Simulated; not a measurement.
# H_Cl (−1) in a 54-atom cell of KCl (Fm-3m)

Aim: the structure, spin and electronic states of H_Cl in KCl (Fm-3m) with charge −1. The model is a cell of 54 host atoms with 1 Cl taken out and 1 H put in.

Method: plane-wave PAW DFT, PBEsol and HSE06; relaxation and single points of a defect supercell at fixed charge in a uniform background.

Most raw output is cut from this account.

In doubt: a hybrid run on one k-point (steps 3, 4), which bears on gaps, levels and energies.

## 1. The starting structure

The cell holds 54 atoms: 27 K, 26 Cl and 1 H. Cell: a = 13.243 Å, b = 13.243 Å, c = 13.243 Å, α = 60.0°, β = 60.0°, γ = 60.0°. It derives from KCl (space group Fm-3m). Nearest the centre at fractional (0.500, 0.500, 0.500): H28 at 0.00 Å, K51 at 3.12 Å, K47 at 3.12 Å, K35 at 3.12 Å, K45 at 3.12 Å, K29 at 3.12 Å, K33 at 3.12 Å, Cl16 at 4.41 Å. The cell carries charge −1.

As a file:

```xyz
54
Lattice="0.0000 9.3644 9.3644 9.3644 0.0000 9.3644 9.3644 9.3644 0.0000" Properties=species:S:1:pos:R:3 pbc="T T T"
K     0.0000    0.0000    0.0000
Cl    3.1215    3.1215    3.1215
K     3.1215    3.1215    0.0000
Cl    6.2430    6.2430    3.1215
K     6.2430    6.2430    0.0000
Cl    9.3644    9.3644    3.1215
K     3.1215    0.0000    3.1215
Cl    6.2430    3.1215    6.2430
K     6.2430    3.1215    3.1215
Cl    9.3644    6.2430    6.2430
K     9.3644    6.2430    3.1215
Cl   12.4859    9.3644    6.2430
K     6.2430    0.0000    6.2430
Cl    9.3644    3.1215    9.3644
K     9.3644    3.1215    6.2430
Cl   12.4859    6.2430    9.3644
K    12.4859    6.2430    6.2430
Cl   15.6074    9.3644    9.3644
K     0.0000    3.1215    3.1215
Cl    3.1215    6.2430    6.2430
K     3.1215    6.2430    3.1215
Cl    6.2430    9.3644    6.2430
K     6.2430    9.3644    3.1215
Cl    9.3644   12.4859    6.2430
K     3.1215    3.1215    6.2430
Cl    6.2430    6.2430    9.3644
K     6.2430    6.2430    6.2430
H     9.3644    9.3644    9.3644
K     9.3644    9.3644    6.2430
Cl   12.4859   12.4859    9.3644
K     6.2430    3.1215    9.3644
Cl    9.3644    6.2430   12.4859
K     9.3644    6.2430    9.3644
Cl   12.4859    9.3644   12.4859
K    12.4859    9.3644    9.3644
Cl   15.6074   12.4859   12.4859
K     0.0000    6.2430    6.2430
Cl    3.1215    9.3644    9.3644
K     3.1215    9.3644    6.2430
Cl    6.2430   12.4859    9.3644
K     6.2430   12.4859    6.2430
Cl    9.3644   15.6074    9.3644
K     3.1215    6.2430    9.3644
Cl    6.2430    9.3644   12.4859
K     6.2430    9.3644    9.3644
Cl    9.3644   12.4859   12.4859
K     9.3644   12.4859    9.3644
Cl   12.4859   15.6074   12.4859
K     6.2430    6.2430   12.4859
Cl    9.3644    9.3644   15.6074
K     9.3644    9.3644   12.4859
Cl   12.4859   12.4859   15.6074
K    12.4859   12.4859   12.4859
Cl   15.6074   15.6074   15.6074
```

Known beforehand: the electronic dielectric constant, 2.38, and the static one, 5.25, from a response run on this crystal (DFPT, PBEsol) at that run's own cell.

The cell's shortest repeat is 13.2 Å.

The total moment is held at 1 μB.

## 2. Geometry, PBEsol

Random displacements of about 0.05 Å break the site symmetry at the start, so that the relaxation can reach a distorted minimum if there is one. Forces are taken at one point at (¼, ¼, ¼). The cell holds 1 electron more than the neutral one, with a uniform background that keeps it neutral on the whole. The electron count is odd, so at least one spin is unpaired; this run locks the moment at 1 μB.

qm1_M1.relax/input.yaml reads:

```yaml
crystal:
  lattice:
    - [0.0, 3.12148172, 3.12148172]
    - [3.12148172, 0.0, 3.12148172]
    - [3.12148172, 3.12148172, 0.0]
  atoms:
    - { symbol: K, position: [0.0, 0.0, 0.0] }
    - { symbol: Cl, position: [0.5, 0.5, 0.5] }
  supercell: [3, 3, 3]
  defects: [{ substitution: { at: 27, symbol: H } }]
total_charge: -1
basis:
  ecutwfc: 420
  xc_grid: 2
hamiltonian:
  xc: pbesol
kpoints:
  mp_grid: { grid: [1, 1, 1], shift: [0.25, 0.25, 0.25] }
magnetization:
  spin_polarized: true
  initial_magnetization: 1
  spin_locking: { lock_magnetization: hard }
scf:
  occupations: { method: fixed }
  max_iter: 60
output:
  forces: true
  charged_corrections:
    epsilon: 2.38
    static_epsilon: 5.25
    defect_position: [0.5, 0.5, 0.5]
relax:
  f_tol: 0.02
  max_steps: 60
  random_displacement: { amplitude: 0.05, seed: 4316 }
checkpoint:
  write: "../qm1_M1.relax.run"
  compress: false
  write_wavefunctions: true
  write_every: 100000
```

Started as:

```bash
$ dft run input.yaml --threads 8 --pin off --max-ram 17899MiB --backend cpu --events-out ev --progress --plain --runs-dir out
```

Elapsed: 60 s, on 8 threads of Arm Neoverse V2, shared host; peak memory 4.5 GiB; 7.6 min of CPU time.

Relaxation path:

```csv
step,energy less that of the first step (eV),largest force component (eV/Å)
1,0.0000,0.1803
2,-0.1484,0.0648
3,-0.1731,0.0085
```

The atoms that moved most (Å, from the sites as typed, ahead of the random displacement, the mean shift of all atoms taken out):

```csv
atom,dx,dy,dz,length
K29,-0.001,-0.001,0.102,0.102
K47,0.003,-0.099,0.002,0.099
K51,0.001,0.003,-0.096,0.096
K33,0.000,0.096,-0.001,0.096
K35,-0.094,0.000,0.003,0.095
K45,0.094,-0.001,-0.001,0.094
Cl42,-0.001,-0.036,0.002,0.036
Cl18,-0.036,-0.002,-0.005,0.036
```

The largest force component ends at 0.0085 eV/Å, within the tolerance of 0.02 eV/Å. The energy fell by 0.17 eV, counted from the randomly displaced start.

Neighbours of H28 at the end:

```csv
atom,distance (Å)
K29,3.016
K47,3.021
K35,3.023
K33,3.028
K51,3.029
K45,3.032
Cl12,4.387
Cl30,4.387
Cl10,4.390
Cl34,4.391
Cl24,4.392
Cl40,4.392
Cl22,4.393
Cl16,4.394
Cl32,4.395
Cl46,4.396
```

## 3. Relaxing the atoms, HSE06

A change of functional changes the forces, most of all where a carrier localises, so the structure is relaxed again under HSE06.

The sampling is now the zone centre alone.

qm1_M1.hrelax/input.yaml reads:

```yaml
crystal:
  checkpoint: "../qm1_M1.relax.run"
  host: checkpoint
total_charge: -1
basis:
  ecutwfc: 420
  xc_grid: 2
hamiltonian:
  xc: hse06
kpoints:
  mp_grid: { grid: [1, 1, 1] }
magnetization:
  spin_polarized: true
  initial_magnetization: 1
  spin_locking: { lock_magnetization: hard }
scf:
  occupations: { method: fixed }
  max_iter: 60
output:
  forces: true
  charged_corrections:
    epsilon: 2.38
    static_epsilon: 5.25
    defect_position: [0.5, 0.5, 0.5]
relax:
  f_tol: 0.03
  max_steps: 40
  escape_saddle: false
checkpoint:
  read: "../qm1_M1.relax.run"
  write: "../qm1_M1.hrelax.run"
  compress: false
  write_wavefunctions: true
  write_every: 100000
```

It took 4.2 min on 8 threads; peak memory 4.1 GiB; 32 min of CPU time.

The steps of the relaxation:

```csv
step,energy less that of the first step (eV),largest force component (eV/Å)
1,0.0000,0.0360
2,-0.0021,0.0066
```

The atoms that moved most (Å):

```csv
atom,dx,dy,dz,length
K51,-0.002,-0.003,-0.020,0.021
K35,-0.020,0.000,-0.003,0.020
K45,0.020,0.001,0.001,0.020
K33,0.001,0.020,0.001,0.020
K47,-0.003,-0.018,-0.002,0.018
K29,0.002,0.001,0.017,0.017
Cl50,0.001,0.001,-0.010,0.011
Cl14,-0.001,0.007,-0.002,0.007
```

The largest force component ends at 0.0066 eV/Å, within the tolerance of 0.03 eV/Å. The energy fell by 0.00 eV.

Neighbours of H28 at the end:

```csv
atom,distance (Å)
K29,3.001
K47,3.003
K35,3.005
K51,3.007
K33,3.008
K45,3.010
Cl30,4.389
Cl12,4.390
Cl34,4.391
Cl40,4.391
Cl24,4.391
Cl10,4.392
Cl22,4.392
Cl46,4.393
Cl16,4.394
Cl32,4.394
```

## 4. Levels and charges at this geometry

The energy is taken again at one point at (¼, ¼, ¼), on the same structure. This run also reports how far each state near the gap is spread, and the spin density at the nuclei.

The sampling is now one point at (¼, ¼, ¼).

qm1_M1.hybq/input.yaml reads:

```yaml
crystal:
  checkpoint: "../qm1_M1.hrelax.run"
  host: checkpoint
total_charge: -1
basis:
  ecutwfc: 420
  xc_grid: 2
hamiltonian:
  xc: hse06
kpoints:
  mp_grid: { grid: [1, 1, 1], shift: [0.25, 0.25, 0.25] }
magnetization:
  spin_polarized: true
  initial_magnetization: 1
  spin_locking: { lock_magnetization: hard }
scf:
  occupations: { method: fixed }
  max_iter: 60
output:
  forces: true
  charged_corrections:
    epsilon: 2.38
    static_epsilon: 5.25
    defect_position: [0.5, 0.5, 0.5]
  eigenvalues: true
  eigenstates: { localisation: true }
  populations: true
  efg: {}
  write_density: true
  write_potential: true
  volumetric_format: npy
checkpoint:
  read: "../qm1_M1.hrelax.run"
  write: "../qm1_M1.hybq.run"
  compress: false
  write_wavefunctions: false
  write_every: 100000
```

Elapsed: 6.6 min, on 8 threads; peak memory 6.5 GiB.

Under HSE06 at one point at (¼, ¼, ¼) the largest force component on this structure is 0.01 eV/Å.

From eigenstates.tsv, first k-point; energies on the run's zero. The participation number counts the atoms that a state is spread over, of 54; bands count from 0.

```csv
spin,band,energy (eV),occupation,participation,largest share on,share
down,207,-0.258,1.00,20.1,Cl18,0.09
down,208,-0.257,1.00,20.0,Cl6,0.10
down,209,-0.188,1.00,25.7,Cl6,0.06
down,210,-0.119,1.00,25.4,Cl18,0.05
down,211,-0.119,1.00,25.4,Cl6,0.06
down,212,1.847,1.00,1.4,H28,0.85
down,213,6.690,0.00,53.1,K1,0.02
down,214,7.673,0.00,45.6,H28,0.06
down,215,7.907,0.00,19.0,H28,0.15
down,216,7.907,0.00,19.1,H28,0.14
down,217,8.026,0.00,52.4,H28,0.03
up,208,-0.263,1.00,20.0,Cl6,0.10
up,209,-0.195,1.00,25.8,Cl6,0.06
up,210,-0.125,1.00,25.5,Cl18,0.05
up,211,-0.125,1.00,25.4,Cl6,0.06
up,212,1.791,1.00,1.4,H28,0.85
up,213,6.529,1.00,53.0,K1,0.03
up,214,7.613,0.00,47.5,H28,0.05
up,215,7.877,0.00,20.2,H28,0.14
up,216,7.878,0.00,20.3,H28,0.14
up,217,8.001,0.00,51.9,H28,0.03
up,218,8.066,0.00,52.4,K39,0.02
```

Under HSE06 at one point at (¼, ¼, ¼), the highest filled state is spin up, spread over 53 of 54 atoms, and the lowest empty one, 0.16 eV above it, is spin down, spread over 53 of 54 atoms.

Valence electrons by atom (Löwdin), nearest atoms first, with the excess over far atoms of the same element, which can also hold differences between inequivalent host sites (the log counts sites from 0):

```csv
atom,distance from the centre (Å),electrons,excess
H28,0.01,1.617,-
K29,3.00,8.263,0.006
K33,3.00,8.263,0.006
K35,3.01,8.263,0.006
K45,3.01,8.263,0.006
K51,3.01,8.263,0.006
K47,3.01,8.263,0.006
Cl10,4.38,7.734,0.000
```

The largest moments in the atoms' spheres: H28 0.01, K1 0.01, K39 0.01, K15 0.01, K11 0.01, K43 0.01 μB.

Isotropic hyperfine couplings from the contact spin densities (Fermi contact term with core polarisation, no dipolar part), the largest:

```csv
atom,isotope,distance from the centre (Å),contact spin density (e/Å³),A (MHz)
Cl52,35Cl,7.64,0.670,43.5
Cl20,35Cl,7.64,0.670,43.5
Cl8,35Cl,7.64,0.670,43.5
Cl4,35Cl,7.64,0.670,43.5
Cl36,35Cl,7.64,0.670,43.5
Cl48,35Cl,7.64,0.670,43.5
Cl50,35Cl,6.21,0.659,42.8
Cl38,35Cl,6.20,0.659,42.8
Cl14,35Cl,6.20,0.659,42.8
Cl42,35Cl,6.21,0.658,42.8
```

Spin density in the ac plane at fractional y = 0.500, through the centre, with atoms of Cl and H within 0.45 Å of it.

Ten even steps from '0' (-0.01 × 1e-2 e/Å³) to '9' (1.65 × 1e-2 e/Å³), each cell a mean:
```
0000000000000000000000000000000000000
0000000000000000000000000000000000000
0000010000000000000000000000000000000
0000110100000000000100000000011000000
0000000000000000000010000000001110000
0000000000000000000000000000000000000
0000000000000000000000000000000000000
0000000000000000000000000000000000000
0000000000000000000000000000000000000
0000000000000000000000000000000000000
0000000000000000122100000000000000000
0000010000000000159610000000000110000
0000011000000000025630000000000010000
0000000000000000000110000000000000000
0000000000000000000000000000000000000
0000000000000000000000000000000000000
0000000000000000000000000000000000000
0000000000000000000000000000000000000
0000000000000000000000000000000000000
0000011100000000010000000000000010000
0000001100000000001100000000001110000
0000000000000000000000000000000000000
0000000000000000000000000000000000000
0000000000000000000000000000000000000
```
Columns run along a (13.2 Å), rows up along c (13.2 Å). Atoms in or near the plane, at fractional coordinates: Cl at (0.17, 0.17), Cl at (0.17, 0.50), Cl at (0.17, 0.83), Cl at (0.50, 0.17), H at (0.50, 0.50), Cl at (0.50, 0.83), Cl at (0.83, 0.17), Cl at (0.83, 0.50), Cl at (0.83, 0.83).

Electrostatic potential energy in the ac plane at fractional y = 0.500, through the centre, with atoms of Cl and H within 0.45 Å of it. With pseudopotentials it is smooth inside the atoms' cores, unlike the true potential.

Values in eV, 13 rows by 16 columns, each cell a mean:
```
  7   6   6   7   6   7   7   6   7   6   7   7   6   7   7   6
  7  -3 -28  -6   7   7   4 -25 -15   6   7   6 -15 -25   2   7
  7   4 -25 -28   5   7   6 -14 -34  -2   7   7  -3 -32 -14   7
  6   7   6   4   6   6   6   6   4   6   7   6   7   6   5   7
  7   7   7   7   6   6   7   7   7   6   7   7   7   7   7   7
  7   0 -13   3   6   6   8   7   7   7   6   6  -7  -8   6   6
  7   1 -36 -29   5   7   7  -1  -9   8   7   7 -13 -42 -11   7
  6   7   3  -4   6   6   6   7   7   8   7   6   6  -2   0   7
  7   7   7   7   7   7   6   6   7   6   6   6   7   7   7   7
  7   4   1   6   6   7   6   0   5   6   6   7   1   3   7   6
  7  -4 -39 -18   6   7   4 -31 -31   3   7   6 -18 -38  -5   7
  7   6  -9 -17   5   7   7  -1 -19   0   7   7   4 -16  -7   7
  6   6   7   7   7   7   6   7   7   7   7   6   7   7   7   7
```
Columns run along a (13.2 Å; values clipped at the 3rd and 97th percentile), rows up along c (13.2 Å). Atoms in or near the plane, at fractional coordinates: Cl at (0.17, 0.17), Cl at (0.17, 0.50), Cl at (0.17, 0.83), Cl at (0.50, 0.17), H at (0.50, 0.50), Cl at (0.50, 0.83), Cl at (0.83, 0.17), Cl at (0.83, 0.50), Cl at (0.83, 0.83).

Valence density in the ac plane at fractional y = 0.500, through the centre, with atoms of Cl and H within 0.45 Å of it. It is the smooth field of the valence electrons, not physical close to the nuclei.

Values in e/Å³, 13 rows by 16 columns, each cell a mean:
```
0.0 0.1 0.1 0.0 0.0 0.0 0.1 0.2 0.1 0.0 0.0 0.1 0.2 0.1 0.0 0.0
0.1 0.7 1.2 0.7 0.1 0.0 0.3 1.3 0.9 0.2 0.0 0.1 1.1 1.1 0.4 0.0
0.0 0.3 1.0 1.3 0.3 0.0 0.1 0.9 1.3 0.6 0.0 0.0 0.6 1.2 1.0 0.1
0.0 0.0 0.1 0.3 0.1 0.0 0.0 0.1 0.3 0.2 0.0 0.0 0.0 0.2 0.3 0.1
0.0 0.1 0.1 0.0 0.0 0.0 0.0 0.0 0.0 0.0 0.0 0.0 0.1 0.0 0.0 0.0
0.1 0.5 1.0 0.3 0.0 0.0 0.1 0.2 0.1 0.0 0.0 0.2 0.8 0.8 0.1 0.0
0.0 0.5 1.2 1.3 0.2 0.0 0.0 0.4 0.6 0.1 0.0 0.1 0.9 1.2 0.9 0.1
0.0 0.0 0.4 0.7 0.2 0.0 0.0 0.0 0.1 0.1 0.0 0.0 0.1 0.6 0.5 0.1
0.0 0.0 0.0 0.0 0.0 0.0 0.0 0.0 0.0 0.0 0.0 0.0 0.0 0.0 0.0 0.0
0.1 0.3 0.5 0.1 0.0 0.0 0.2 0.5 0.2 0.0 0.0 0.1 0.5 0.4 0.1 0.0
0.0 0.7 1.3 1.0 0.1 0.0 0.3 1.3 1.1 0.3 0.0 0.1 1.2 1.1 0.7 0.0
0.0 0.1 0.8 1.1 0.3 0.0 0.0 0.5 1.1 0.5 0.1 0.0 0.3 1.0 0.8 0.1
0.0 0.0 0.0 0.1 0.1 0.0 0.0 0.0 0.1 0.1 0.0 0.0 0.0 0.1 0.1 0.0
```
Columns run along a (13.2 Å), rows up along c (13.2 Å). Atoms in or near the plane, at fractional coordinates: Cl at (0.17, 0.17), Cl at (0.17, 0.50), Cl at (0.17, 0.83), Cl at (0.50, 0.17), H at (0.50, 0.50), Cl at (0.50, 0.83), Cl at (0.83, 0.17), Cl at (0.83, 0.50), Cl at (0.83, 0.83).

From the caveats of place-levels on the HSE06 run of this state at one point at (¼, ¼, ¼), each cut to its opening words:

- charge −1 (1 μB): how wide its charge is, is not read beside other atoms or cores, and a band state would take no correction
- charge −1 (1 μB): a band-filling correction moves a carrier to the host's band edge, which changes its energy by -0.326 eV
- charge −1 (1 μB): its alignment with the host at atomic sites is doubtful: the cell is too small to show whether the defect's potential has decayed: take a larger one
- charge −1 (1 μB): flagged: gap may close across zone
- charge −1 (1 μB): flagged: stability check not made

## 5. What came out

```
charge                                                                 : −1
total moment                                                           : 1.00 μB, locked in the input
energy gained in the first finished relaxation of this state as set up : 0.17 eV, from the randomly displaced start
largest displacement from the ideal sites (HSE06)                      : 0.12 Å, counted against the far atoms
neighbours of H28 (HSE06)                                              : K 3.00, K 3.00, K 3.00, K 3.01, K 3.01, K 3.01 Å
move of H28 off its site                                               : 0.00 Å
highest filled state at the first k-point                              : spin up, spread over 53 of 54 atoms
lowest empty state at the first k-point                                : 0.16 eV above it, spin down, spread over 53 of 54 atoms
largest moment in an atom's sphere                                     : 0.01 μB on H28, 0.0 Å from the centre
```

At charge −1 the cell relaxes by 0.17 eV from its start (a figure that depends in part on that start) in its first finished relaxation; after the last one (HSE06) atoms stand up to 0.12 Å from the ideal sites; at the first k-point the highest filled state is spread over 53 of 54 atoms and the lowest empty one lies 0.16 eV above it. place-levels (HSE06) holds charge −1 at 1 μB, and puts (0/−1) at 6.63 eV (with band filling) above the valence top, with a gap of 6.59 eV. The energy fell by 0.173 eV from the randomly displaced start; against the sites as typed, K29 ends farthest off, by 0.10 Å, once the mean shift is taken out. Under HSE06, from the first step to the last the energy fell by 0.002 eV, and the largest move was 0.021 Å (K51 and 1 other atom alike). Under HSE06 at one point at (¼, ¼, ¼), the place-levels run that reads this state adds a band-filling term of -0.33 eV, which it does where it finds carriers beyond a band edge of the host. Under HSE06 the spin or a carrier reads as spread out; as far as it is, those hyperfine couplings shrink as the cell grows and aren't those of a centre alone. What this leaves open: one k-point off the zone centre stands for the whole zone.

[Logs are printed without paths, hosts, clocks, repeated set-up lines and the standing remarks that a program may print on its own settings, such as how far it seeks lower states.]

[Hosts, paths, dates, database ids (printed as entryN), source tags and the programs' standing remarks are cut or masked in the printed files.]

[A defect's name tells the site on which it was built; relaxed atoms can leave that site.]

[For some hosts the program warned that the k-mesh of the response run may be too coarse for force constants and the static dielectric constant; such warnings are not shown here.]
